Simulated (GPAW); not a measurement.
## How BaTe absorbs and reflects light

Aim: the dielectric function of BaTe, and the optical constants that follow from it. The cell comes from an older database entry, whose edges can differ from later determinations, mostly by under a per cent.

Program: GPAW 26.7.0. Level of theory: DFT, PBE, plane-wave PAW (GPAW data sets), scalar-relativistic, RPA, optical limit. Results are calculated unless marked as measured.

This is a report of a sequence of runs, with most program output left out.

The database entry behind the starting cell differs from later determinations by our own check (about 2.5 % short), so it need not match the best structure at ambient conditions.

**1. Starting point**

Symmetry: Fm-3m, No. 225, cubic system. Conventional cell: a = 6.820 Å, b = 6.820 Å, c = 6.820 Å, α = 90.00°, β = 90.00°, γ = 90.00°. Ba has 6 Te at 3.41 Å nearest. Te has 6 Ba at 3.41 Å nearest. Farther neighbours and most contacts between anions are not listed.

Coordinates:

```cif
data_structure
_symmetry_space_group_name_H-M 'Fm-3m'
_symmetry_Int_Tables_number 225
_cell_length_a 6.8200
_cell_length_b 6.8200
_cell_length_c 6.8200
_cell_angle_alpha 90.000
_cell_angle_beta 90.000
_cell_angle_gamma 90.000
_cell_volume 317.21
loop_
_atom_site_label
_atom_site_type_symbol
_atom_site_symmetry_multiplicity
_atom_site_Wyckoff_symbol
_atom_site_fract_x
_atom_site_fract_y
_atom_site_fract_z
_atom_site_occupancy
Ba1 Ba 4 a 0.00000 0.00000 0.00000 1
Te1 Te 4 b 0.50000 0.00000 0.00000 1
```

**2. Ground state**

The self-consistent density comes first; it also tells whether there is a gap, which decides the occupations and the need for a Drude term.

This step: DFT, PBE, plane-wave PAW (GPAW data sets), scalar-relativistic, ground state (GPAW 26.7.0).

Input file gs.py:

```python
from ase import Atoms
from ase.dft.bandgap import bandgap
from gpaw import GPAW, PW, FermiDirac

atoms = Atoms(['Ba', 'Te'],
              cell=[[0.000000000000, 3.410000000000, 3.410000000000],
                    [3.410000000000, 0.000000000000, 3.410000000000],
                    [3.410000000000, 3.410000000000, 0.000000000000]],
              scaled_positions=[[0.000000000000, 0.000000000000, 0.000000000000],
                                [0.500000000000, 0.500000000000, 0.500000000000]],
              pbc=[True, True, True])
atoms.calc = GPAW(mode=PW(500), xc='PBE', kpts={'size': (6, 6, 6), 'gamma': True},
                  occupations=FermiDirac(0.05), maxiter=150, txt='gs.txt')
print('energy (eV)', atoms.get_potential_energy())
print('Fermi level (eV)', atoms.calc.get_fermi_level())
print('valence electrons', atoms.calc.get_number_of_electrons())
print('gap (eV)', bandgap(atoms.calc, output=None)[0])
print('direct gap (eV)', bandgap(atoms.calc, direct=True, output=None)[0])
atoms.calc.write('gs.gpw')
```

Launch:

```bash
OMP_NUM_THREADS=1 python gs.py
```

It took 4.9 s on 1 thread of Arm Neoverse V2, shared host; peak memory 0.15 GiB.

This step gave:

```
energy                 : -8.561 eV
Fermi energy           : 6.298 eV
gap on the k-mesh      : 2.006 eV
direct gap on the mesh : 2.641 eV
electrons              : 16
```

There is a gap, 2.01 eV on this mesh (points off the mesh can give less), so no carriers' term is needed.

**3. Bands for the response**

At the fixed density, many empty bands are solved on the mesh of the response, since the spectrum sums over them.

This step: DFT, PBE, plane-wave PAW (GPAW data sets), scalar-relativistic, bands at fixed density (GPAW 26.7.0).

Input file nscf.py:

```python
from ase.dft.bandgap import bandgap
from gpaw import GPAW, FermiDirac

calc = GPAW('gs.gpw').fixed_density(kpts={'size': (9, 9, 9), 'gamma': True}, nbands=51, convergence={'bands': 45},
                                    occupations=FermiDirac(0.001), txt='nscf.txt')
print('gap (eV)', bandgap(calc, output=None)[0])
print('direct gap (eV)', bandgap(calc, direct=True, output=None)[0])
print('top band over the Fermi level (eV)', min(calc.get_eigenvalues(kpt=k)[44] for k in range(len(calc.get_ibz_k_points()))) - calc.get_fermi_level())
calc.write('full.gpw', mode='all')
```

Launch:

```bash
OMP_NUM_THREADS=1 python nscf.py
```

Run time: 68 s. Hardware: 1 thread; peak memory 0.22 GiB.

Numbers from this step:

| Property | Result |
| --- | --- |
| gap on the k-mesh | 1.386 eV |
| direct gap on the mesh | 1.760 eV |

**4. Dielectric function, RPA**

Local fields let the induced charge screen the field inside the cell, which as a rule lowers ε, most along directions where the density is uneven.

This step: DFT, PBE, plane-wave PAW (GPAW data sets), scalar-relativistic, RPA, optical limit (GPAW 26.7.0).

Input file df.py:

```python
from gpaw.response.df import DielectricFunction

df = DielectricFunction('full.gpw', frequencies={'type': 'nonlinear', 'domega0': 0.03, 'omega2': 8},
                        ecut=50,
                        eta=0.15,
                        nbands=45,
                        txt='df.txt')
for direction in ['x', 'z']:
    df.get_dielectric_function(xc='RPA', direction=direction, filename=f'df_{direction}.csv')
```

Launch:

```bash
OMP_NUM_THREADS=1 python df.py
```

Elapsed: 8.3 s, on 1 thread; peak memory 0.31 GiB.

This step gave:

```
electronic dielectric constant ε∞, mean over x, y and z (by symmetry where fewer were run) : 5.954
main peak of Im epsilon, first axis                                                        : 5.047 eV
```

The Im ε, E ∥ x or z has structure finer than the step of the table below, so its rows give means over 0.5 eV, whole bins alone (the curve runs from 0 to 14.0 eV). Peaks (eV: height): 4.56: 6.81, 5.03: 7.28, 6.07: 7.23.

Values under the direct gap are tails of Lorentzian lines. The Im ε, E ∥ x or z by photon energy; means over each step:

```
photon energy (eV)  Im ε, E ∥ x or z
               0.5            0.0532
               1.0             0.141
               1.5             0.548
               2.0              1.75
               2.5              2.62
               3.0              3.24
               3.5              4.20
               4.0              4.87
               4.5              6.05
               5.0              6.66
               5.5              6.47
               6.0              6.80
               6.5              6.11
               7.0              5.11
               7.5              3.22
               8.0              2.16
               8.5              1.60
               9.0              1.16
               9.5              1.53
              10.0              1.27
              10.5              1.04
              11.0             0.780
              11.5             0.613
              12.0             0.640
              12.5             0.751
              13.0             0.810
              13.5              1.01
```

Re ε, E ∥ x or z against photon energy:

photon energy (eV), Re ε, E ∥ x or z and a bar from the least value:
```
      0.0       5.95 #########################
      0.5       6.04 ##########################
      1.0       6.33 ###########################
      1.5       7.05 #############################
      2.0       7.45 ##############################
      2.5       6.82 ############################
      3.0       6.80 ############################
      3.5       6.51 ###########################
      4.0       6.09 ##########################
      4.5       5.46 ########################
      5.0       4.26 ####################
      5.5       2.13 ##############
      6.0       1.71 ############
      6.5      -0.70 #####
      7.0      -1.38 ###
      7.5      -2.24 
      8.0      -1.51 ##
      8.5      -0.69 #####
      9.0      -0.50 #####
      9.5       0.22 ########
     10.0      -0.49 #####
     10.5      -0.11 #######
     11.0       0.00 #######
     11.5       0.32 ########
     12.0       0.54 #########
     12.5       0.70 #########
     13.0       0.82 #########
     13.5       0.65 #########
```

The reflectivity at normal incidence, E ∥ x or z has structure finer than the step of the table below, so its rows give means over 0.5 eV, whole bins alone (the curve runs from 0 to 14.0 eV). Peaks (eV: height): 7.44: 46.9, 10.03: 28.9.

The reflectivity at normal incidence, E ∥ x or z by photon energy; means over each step:

photon energy (eV), reflectivity at normal incidence, E ∥ x or z (%) and a bar:
```
      0.5       17.8 ##########
      1.0       18.6 ###########
      1.5       20.6 ############
      2.0       22.2 #############
      2.5       22.0 #############
      3.0       22.8 ##############
      3.5       24.2 ###############
      4.0       24.8 ###############
      4.5       27.3 #################
      5.0       28.9 ##################
      5.5       29.6 ###################
      6.0       32.1 #####################
      6.5       35.7 #######################
      7.0       39.2 ##########################
      7.5       44.8 ##############################
      8.0       41.3 ###########################
      8.5       33.5 ######################
      9.0       28.2 ##################
      9.5       17.2 ##########
     10.0       25.6 ################
     10.5       19.5 ###########
     11.0       17.5 ##########
     11.5        9.3 ####
     12.0        5.1 #
     12.5        4.5 
     13.0        4.1 
     13.5        6.7 ##
```

The loss function −Im 1/ε at q → 0, E ∥ x or z has structure finer than the step of the table below, so its rows give means over 0.5 eV, whole bins alone (the curve runs from 0 to 14.0 eV). Peaks (eV: height): 9.15: 0.944, 11.33: 1.49.

Values under the direct gap are tails of Lorentzian lines. Table of loss function −Im 1/ε at q → 0, E ∥ x or z by energy loss; means over each step:

```
energy loss (eV)  loss function −Im 1/ε at q → 0, E ∥ x or z
             0.5                                     0.00145
             1.0                                     0.00347
             1.5                                      0.0106
             2.0                                      0.0302
             2.5                                      0.0490
             3.0                                      0.0576
             3.5                                      0.0704
             4.0                                      0.0834
             4.5                                      0.0975
             5.0                                       0.110
             5.5                                       0.138
             6.0                                       0.139
             6.5                                       0.163
             7.0                                       0.180
             7.5                                       0.221
             8.0                                       0.317
             8.5                                       0.491
             9.0                                       0.749
             9.5                                       0.659
            10.0                                       0.754
            10.5                                       0.955
            11.0                                        1.28
            11.5                                        1.30
            12.0                                       0.910
            12.5                                       0.727
            13.0                                       0.624
            13.5                                       0.696
```

The Im ε, E ∥ x or z has structure finer than the step of the table below, so its rows give means over 0.25 eV, whole bins alone (the curve runs from 0 to 14.0 eV). Peaks (eV: height): without local fields 4.561: 8.58, 5.029: 9.23, 9.549: 2.26; with local fields 4.561: 6.81, 5.029: 7.28, 6.073: 7.23.

Values under the direct gap are tails of Lorentzian lines. Im ε, E ∥ x or z against photon energy; means over each step:

```
photon energy (eV)  without local fields  with local fields
              0.25                0.0320             0.0249
              0.50                0.0677             0.0524
              0.75                 0.112             0.0868
              1.00                 0.177              0.137
              1.25                 0.292              0.225
              1.50                 0.609              0.471
              1.75                  1.47               1.14
              2.00                  2.22               1.68
              2.25                  3.34               2.48
              2.50                  3.49               2.55
              2.75                  3.85               2.82
              3.00                  4.37               3.28
              3.25                  4.81               3.68
              3.50                  5.22               4.10
              3.75                  5.89               4.71
              4.00                  6.08               4.73
              4.25                  7.04               5.40
              4.50                  8.11               6.34
              4.75                  7.49               5.94
              5.00                  8.85               6.93
              5.25                  8.54               6.94
              5.50                  7.61               6.32
              5.75                  7.57               6.32
              6.00                  8.21               6.98
              6.25                  7.33               6.80
              6.50                  6.22               5.98
              6.75                  5.82               5.70
              7.00                  4.97               5.03
              7.25                  4.16               4.46
              7.50                  2.78               3.08
              7.75                  2.33               2.48
              8.00                  2.00               2.25
              8.25                  1.51               1.62
              8.50                  1.62               1.64
              8.75                  1.33               1.50
              9.00                  1.18               1.09
              9.25                  1.64               1.16
              9.50                  2.15               1.57
              9.75                  1.79               1.69
             10.00                  1.24               1.23
             10.25                  1.26               1.03
             10.50                  1.27               1.07
             10.75                  1.01              0.926
             11.00                 0.840              0.777
             11.25                 0.771              0.654
             11.50                 0.817              0.606
             11.75                 0.936              0.621
             12.00                 0.995              0.637
             12.25                  1.08              0.675
             12.50                  1.03              0.773
             12.75                 0.898              0.751
             13.00                 0.913              0.792
             13.25                 0.889              0.970
             13.50                 0.837               1.03
             13.75                 0.851              0.908
```

At chosen wavelengths:

```
wavelength (nm)     n      k  R (%)     1/α
            800  2.68  0.100   20.9  634 nm
            532  2.66  0.494   22.0   86 nm
            450  2.66  0.531   22.2   67 nm
            405  2.67  0.641   23.0   50 nm
            365  2.65  0.745   23.6   39 nm
            308  2.63  0.914   25.0   27 nm
            193  1.72  1.853   36.5  8.3 nm
```

Below the direct gap, k and the depth come from the tails of the Lorentzian lines, not from transitions.

Rows near the edge hang on the gap, which this functional as a rule makes too small, and phonon-assisted absorption is left out.

**5. Results**

```
electronic dielectric constant ε∞, mean over x, y and z (by symmetry where fewer were run) (RPA) : 5.95
main peak of Im epsilon, first axis                                                              : 5.05 eV
```

**Reading.** At this level (PBE, RPA) BaTe has ε∞ = 5.95 and n = 2.49 at 1550 nm, and Im ε peaks at 5.0 eV. On the mesh the gap is 1.39 eV and the least direct gap 1.76 eV, so on this mesh the band edges lie at different points. Local fields change the static value along x from 7.01 to 5.95 (-15 %). Distinct maxima of Im ε, read by a parabola through the highest points, lie at 4.56 eV (6.8), 5.05 eV (7.3), 6.06 eV (7.2) and 6.73 eV (5.9). Excitons and phonon-assisted transitions are missing; PBE gaps are as a rule too small, which pulls the onset down and ε∞ up. Spin-orbit coupling is left out although heavy atoms are present. The sum runs over mesh points, so small or evenly spaced maxima can still be ripples of the mesh.

[Machine, clock and banner lines and Python warnings are left out of the logs.]

[Logs are printed without paths, hosts, clocks, repeated set-up lines and the standing remarks that a program may print on its own settings, such as how far it seeks lower states.]

[Hosts, paths, dates, database ids (printed as entryN), source tags and the programs' standing remarks are cut or masked in the printed files.]
